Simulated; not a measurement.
**Magnetic state of Rb2MnF4 from several starts**

A self-consistent run ends on one state, which hangs on the start. Several orders of Rb2MnF4 are therefore started and their energies compared.

Main program and level: unnamed code; PBEsol with U = 4 eV on Mn d; plane-wave spin-polarised DFT, collinear, default PAW files, self-consistent single point.

Most raw output is cut from this account.

## Step 1: The structure

Symmetry: I4/mmm, No. 139, tetragonal system. Conventional cell: a = 4.200 Å, b = 4.200 Å, c = 13.770 Å, α = 90.00°, β = 90.00°, γ = 90.00°. Nearest to Rb lie 9 F at 2.77 to 2.97 Å. Nearest to Mn lie 6 F at 2.10 Å. Nearest to F lie 1 Mn at 2.10 Å and 5 Rb at 2.77 to 2.97 Å. Nearest to F lie 2 Mn at 2.10 Å and 4 Rb at 2.91 Å. Farther neighbours and most contacts between anions are not listed.

## Step 2: Order 1, typed as ferro +

The density is converged from the given moments; the state reached depends on that start.

All moments start parallel, the simplest order.

input.yaml

```yaml
crystal:
  lattice:
    - [-2.1, 2.1, 6.885]
    - [2.1, -2.1, 6.885]
    - [2.1, 2.1, -6.885]
  atoms:
    - { symbol: Rb, position: [0.35368921, 0.35368921, 0.0] }
    - { symbol: Rb, position: [0.64631079, 0.64631079, 0.0] }
    - { symbol: Mn, position: [0.0, 0.0, 0.0], spin: 4.5 }
    - { symbol: F, position: [0.15274669, 0.15274669, 0.0] }
    - { symbol: F, position: [0.84725331, 0.84725331, 0.0] }
    - { symbol: F, position: [0.5, 0.0, 0.5] }
    - { symbol: F, position: [0.0, 0.5, 0.5] }
magnetization:
  spin_polarized: true
kpoints:
  mp_grid: { grid: [8, 8, 8] }
hamiltonian:
  xc: pbesol
  hubbard:
    sites: [{ species: Mn, l: d, u_eff: 4.0 }]
    projectors: ortho-atomic
scf:
  occupations: { method: fermi_dirac, width: 0.1 }
checkpoint:
  write: ground.run
  compress: false
  write_wavefunctions: false
  write_every: 100000
```

Started as:

```sh
$ dft run input.yaml --threads 4 --pin off --max-ram 15360MiB --backend cpu --events-out ev --progress --plain --runs-dir out
```

Elapsed: 17 s, on 4 threads of Arm Neoverse V2, shared host; peak memory 0.78 GiB.

Site moment by atom:

| atom | site moment (μB) |
| --- | --- |
| Rb1 | 0.00 |
| Rb2 | 0.00 |
| Mn3 | 4.20 |
| F4 | 0.03 |
| F5 | 0.03 |
| F6 | 0.05 |
| F7 | 0.05 |

The run ends ferromagnetic, with moments up to 4.20 μB.

## Step 3: Order 2, typed as antiferro q=(0,0,1/2) +−

Wavevectors q are in fractions of the reciprocal vectors of the first cell as typed.

Now an order with opposed moments, at the same cutoff and smearing.

To compare like with like, the orbital state of the lowest run so far is carried over.

The cell is doubled to 14 atoms to hold this order.

input.yaml

```yaml
crystal:
  lattice:
    - [-2.1, 2.1, 6.885]
    - [2.1, -2.1, 6.885]
    - [4.2, 4.2, -13.77]
  atoms:
    - { symbol: Rb, position: [0.35368921, 0.35368921, 0.0] }
    - { symbol: Rb, position: [0.35368921, 0.35368921, 0.5] }
    - { symbol: Rb, position: [0.64631079, 0.64631079, 0.0] }
    - { symbol: Rb, position: [0.64631079, 0.64631079, 0.5] }
    - { symbol: Mn, position: [0.0, 0.0, 0.0], spin: 4.5 }
    - { symbol: Mn, position: [0.0, 0.0, 0.5], spin: -4.5 }
    - { symbol: F, position: [0.15274669, 0.15274669, 0.0] }
    - { symbol: F, position: [0.15274669, 0.15274669, 0.5] }
    - { symbol: F, position: [0.84725331, 0.84725331, 0.0] }
    - { symbol: F, position: [0.84725331, 0.84725331, 0.5] }
    - { symbol: F, position: [0.5, 0.0, 0.25] }
    - { symbol: F, position: [0.5, 0.0, 0.75] }
    - { symbol: F, position: [0.0, 0.5, 0.25] }
    - { symbol: F, position: [0.0, 0.5, 0.75] }
magnetization:
  spin_polarized: true
kpoints:
  mp_grid: { grid: [8, 8, 4] }
hamiltonian:
  xc: pbesol
  hubbard:
    occupation_matrices:
      a2_more:
        matrix:
          - [0.9961, 0.0, 0.0, 0.0, 0.0]
          - [0.0, 0.998, 0.0, 0.0, 0.0]
          - [0.0, 0.0, 0.998, 0.0, 0.0]
          - [0.0, 0.0, 0.0, 0.9955, 0.0]
          - [0.0, 0.0, 0.0, 0.0, 0.998]
      a2_less:
        matrix:
          - [0.0864, 0.0, 0.0, 0.0, 0.0]
          - [0.0, 0.0292, 0.0, 0.0, 0.0]
          - [0.0, 0.0, 0.0292, 0.0, 0.0]
          - [0.0, 0.0, 0.0, 0.0774, 0.0]
          - [0.0, 0.0, 0.0, 0.0, 0.0271]
    sites:
      - { site: 4, l: d, u_eff: 4.0, starting_ns: [{ spin: up, occupation_matrix: a2_more }, { spin: down, occupation_matrix: a2_less }] }
      - { site: 5, l: d, u_eff: 4.0, starting_ns: [{ spin: up, occupation_matrix: a2_less }, { spin: down, occupation_matrix: a2_more }] }
    projectors: ortho-atomic
scf:
  occupations: { method: fermi_dirac, width: 0.1 }
  lower_state_search: "off"
checkpoint:
  write: ground.run
  compress: false
  write_wavefunctions: false
  write_every: 100000
```

It took 37 s on 4 threads; peak memory 1.9 GiB.

Site moment by atom:

| atom | site moment (μB) |
| --- | --- |
| Rb1 | 0.00 |
| Rb2 | 0.00 |
| Rb3 | 0.00 |
| Rb4 | 0.00 |
| Mn5 | 4.19 |
| Mn6 | -4.19 |
| F7 | 0.03 |
| F8 | -0.03 |
| F9 | 0.03 |
| F10 | -0.03 |
| F11 | 0.00 |
| F12 | 0.00 |
| F13 | 0.00 |
| F14 | 0.00 |

The run ends antiferromagnetic, with moments up to 4.19 μB, 2.85 meV an atom below the first run in free energy.

## Step 4: Run 3 (antiferro q=(0,1/2,0) +−)

A self-consistent run from these starting moments shows which magnetic state they lead to.

To compare like with like, the orbital state of the lowest run so far is carried over.

This order needs a doubled cell of 14 atoms.

This run holds the same structure in another cell (b 7.498 → 14.996 Å, c 14.996 → 7.498 Å).

input.yaml

```yaml
crystal:
  lattice:
    - [-2.1, 2.1, 6.885]
    - [4.2, -4.2, 13.77]
    - [2.1, 2.1, -6.885]
  atoms:
    - { symbol: Rb, position: [0.35368921, 0.176844605, 0.0] }
    - { symbol: Rb, position: [0.35368921, 0.676844605, 0.0] }
    - { symbol: Rb, position: [0.64631079, 0.323155395, 0.0] }
    - { symbol: Rb, position: [0.64631079, 0.823155395, 0.0] }
    - { symbol: Mn, position: [0.0, 0.0, 0.0], spin: 4.5 }
    - { symbol: Mn, position: [0.0, 0.5, 0.0], spin: -4.5 }
    - { symbol: F, position: [0.15274669, 0.076373345, 0.0] }
    - { symbol: F, position: [0.15274669, 0.576373345, 0.0] }
    - { symbol: F, position: [0.84725331, 0.423626655, 0.0] }
    - { symbol: F, position: [0.84725331, 0.923626655, 0.0] }
    - { symbol: F, position: [0.5, 0.0, 0.5] }
    - { symbol: F, position: [0.5, 0.5, 0.5] }
    - { symbol: F, position: [0.0, 0.25, 0.5] }
    - { symbol: F, position: [0.0, 0.75, 0.5] }
magnetization:
  spin_polarized: true
kpoints:
  mp_grid: { grid: [8, 4, 8] }
hamiltonian:
  xc: pbesol
  hubbard:
    occupation_matrices:
      a2_more:
        matrix:
          - [0.9957, 0.0, 0.0, 0.0, 0.0]
          - [0.0, 0.998, 0.0, 0.0, 0.0]
          - [0.0, 0.0, 0.998, 0.0, 0.0]
          - [0.0, 0.0, 0.0, 0.9945, 0.0]
          - [0.0, 0.0, 0.0, 0.0, 0.998]
      a2_less:
        matrix:
          - [0.0886, 0.0, 0.0, 0.0, 0.0]
          - [0.0, 0.0296, 0.0, 0.0, 0.0]
          - [0.0, 0.0, 0.0296, 0.0, 0.0]
          - [0.0, 0.0, 0.0, 0.0842, 0.0]
          - [0.0, 0.0, 0.0, 0.0, 0.028]
    sites:
      - { site: 4, l: d, u_eff: 4.0, starting_ns: [{ spin: up, occupation_matrix: a2_more }, { spin: down, occupation_matrix: a2_less }] }
      - { site: 5, l: d, u_eff: 4.0, starting_ns: [{ spin: up, occupation_matrix: a2_less }, { spin: down, occupation_matrix: a2_more }] }
    projectors: ortho-atomic
scf:
  occupations: { method: fermi_dirac, width: 0.1 }
  lower_state_search: "off"
checkpoint:
  write: ground.run
  compress: false
  write_wavefunctions: false
  write_every: 100000
```

Run time: 49 s. Hardware: 4 threads; peak memory 2.3 GiB.

Site moment by atom:

| atom | site moment (μB) |
| --- | --- |
| Rb1 | 0.00 |
| Rb2 | 0.00 |
| Rb3 | 0.00 |
| Rb4 | 0.00 |
| Mn5 | 4.20 |
| Mn6 | -4.20 |
| F7 | 0.03 |
| F8 | -0.03 |
| F9 | -0.03 |
| F10 | 0.03 |
| F11 | 0.05 |
| F12 | -0.05 |
| F13 | 0.00 |
| F14 | 0.00 |

The run ends antiferromagnetic, with moments up to 4.20 μB, 1.50 meV an atom below the first run in free energy.

## Step 5: Order 4, typed as ferro +

An open shell under U can end in several orbital states, so this order is run again from the occupation matrices of the lowest run so far.

input.yaml

```yaml
crystal:
  lattice:
    - [-2.1, 2.1, 6.885]
    - [2.1, -2.1, 6.885]
    - [2.1, 2.1, -6.885]
  atoms:
    - { symbol: Rb, position: [0.35368921, 0.35368921, 0.0] }
    - { symbol: Rb, position: [0.64631079, 0.64631079, 0.0] }
    - { symbol: Mn, position: [0.0, 0.0, 0.0], spin: 4.5 }
    - { symbol: F, position: [0.15274669, 0.15274669, 0.0] }
    - { symbol: F, position: [0.84725331, 0.84725331, 0.0] }
    - { symbol: F, position: [0.5, 0.0, 0.5] }
    - { symbol: F, position: [0.0, 0.5, 0.5] }
magnetization:
  spin_polarized: true
kpoints:
  mp_grid: { grid: [8, 8, 8] }
hamiltonian:
  xc: pbesol
  hubbard:
    occupation_matrices:
      a2_more:
        matrix:
          - [0.9957, 0.0, 0.0, 0.0, 0.0]
          - [0.0, 0.998, 0.0, 0.0, 0.0]
          - [0.0, 0.0, 0.998, 0.0, 0.0]
          - [0.0, 0.0, 0.0, 0.9945, 0.0]
          - [0.0, 0.0, 0.0, 0.0, 0.998]
      a2_less:
        matrix:
          - [0.0886, 0.0, 0.0, 0.0, 0.0]
          - [0.0, 0.0296, 0.0, 0.0, 0.0]
          - [0.0, 0.0, 0.0296, 0.0, 0.0]
          - [0.0, 0.0, 0.0, 0.0842, 0.0]
          - [0.0, 0.0, 0.0, 0.0, 0.028]
    sites:
      - { site: 2, l: d, u_eff: 4.0, starting_ns: [{ spin: up, occupation_matrix: a2_more }, { spin: down, occupation_matrix: a2_less }] }
    projectors: ortho-atomic
scf:
  occupations: { method: fermi_dirac, width: 0.1 }
  lower_state_search: "off"
checkpoint:
  write: ground.run
  compress: false
  write_wavefunctions: false
  write_every: 100000
```

Elapsed: 18 s, on 4 threads; peak memory 0.77 GiB.

The run ends ferromagnetic, with moments up to 4.20 μB.

It ends on the same state as the earlier run of this order.

## Step 6: The states side by side

Lowest of the starts tried; no proof of the ground state. Ranking, by row:

| typed order | final state | order kept | energy over the lowest (meV an atom) | energy (meV a magnetic atom) | largest moment (μB) | net moment (μB a cell) | atoms |
| --- | --- | --- | --- | --- | --- | --- | --- |
| antiferro q=(0,0,1/2) +- | antiferromagnetic | yes | 0 | 0 | 4.189 | 0 | 14 |
| antiferro q=(0,1/2,0) +- | antiferromagnetic | yes | 1.358 | 9.506 | 4.196 | 0 | 14 |
| ferro + | ferromagnetic | yes | 2.853 | 19.97 | 4.204 | 5 | 7 |

## Step 7: Against a Heisenberg model

Couplings from a run on the lowest state (constrained moments), the nearest shells, then any above a tenth of the largest J:

| pair | distance (Å) | mean J (meV) | range within the shell (meV) |
| --- | --- | --- | --- |
| Mn–Mn | 4.20 | -2.69 | 0 |
| Mn–Mn | 5.94 | -0.0267 | 0 |
| Mn–Mn | 7.50 | 7.6e-4 | 0 |
| Mn–Mn | 8.40 | 0.0116 | 0 |
| Mn–Mn | 9.39 | 2.2e-4 | 0 |
| Mn–Mn | 9.57 | -4.5e-5 | 0 |

With E = −Σ J e·e over ordered pairs, summed pair by pair out to 11.26 Å, the orders cost (meV a magnetic atom):

| typed order | self-consistent | from the couplings |
| --- | --- | --- |
| antiferro q=(0,0,1/2) +- | 0.0 | 0.0 |
| antiferro q=(0,1/2,0) +- | 9.5 | 10.5 |
| ferro + | 20.0 | 21.5 |

## Step 8: What came out

| Quantity | Value |
| --- | --- |
| lowest state found | antiferromagnetic (typed antiferro q=(0,0,1/2) +−) |
| largest site moment in that state | 4.19 μB |
| net moment a cell in that state | 0 μB |
| next state | antiferromagnetic, 9.51 meV a magnetic atom higher |

In words: Of the runs that finished, the antiferromagnetic state from the start «antiferro q=(0,0,1/2) +−» lies lowest, with moments up to 4.19 μB, 9.5 meV a magnetic atom below the next, another antiferromagnetic state. The moments on Mn change by no more than 1 % between the orders, so they keep their size. The couplings rank the orders as the self-consistent runs do; the largest miss is 1.51 meV, on an order at 20.0 meV.

What this leaves open: Only 3 distinct collinear end states were compared; further patterns, canted and longer-period orders are not in the ranking. The cell is a database entry; whether it is the phase that this substance takes at low temperature was not checked, so the results belong to this structure alone. The program's own search for lower states was off in the run that this rests on.

[Logs and program files are shortened in this print: banners, set-up blocks, solver, clock and traceback lines can be left out without a mark of their own.]

[Logs are printed without paths, hosts, clocks, repeated set-up lines and the standing remarks that a program may print on its own settings, such as how far it seeks lower states.]

[Hosts, paths, dates, database ids (printed as entryN), source tags and the programs' standing remarks are cut or masked in the printed files.]

[Where a cell is said to come from a database of computed structures, the database is the Materials Project.]
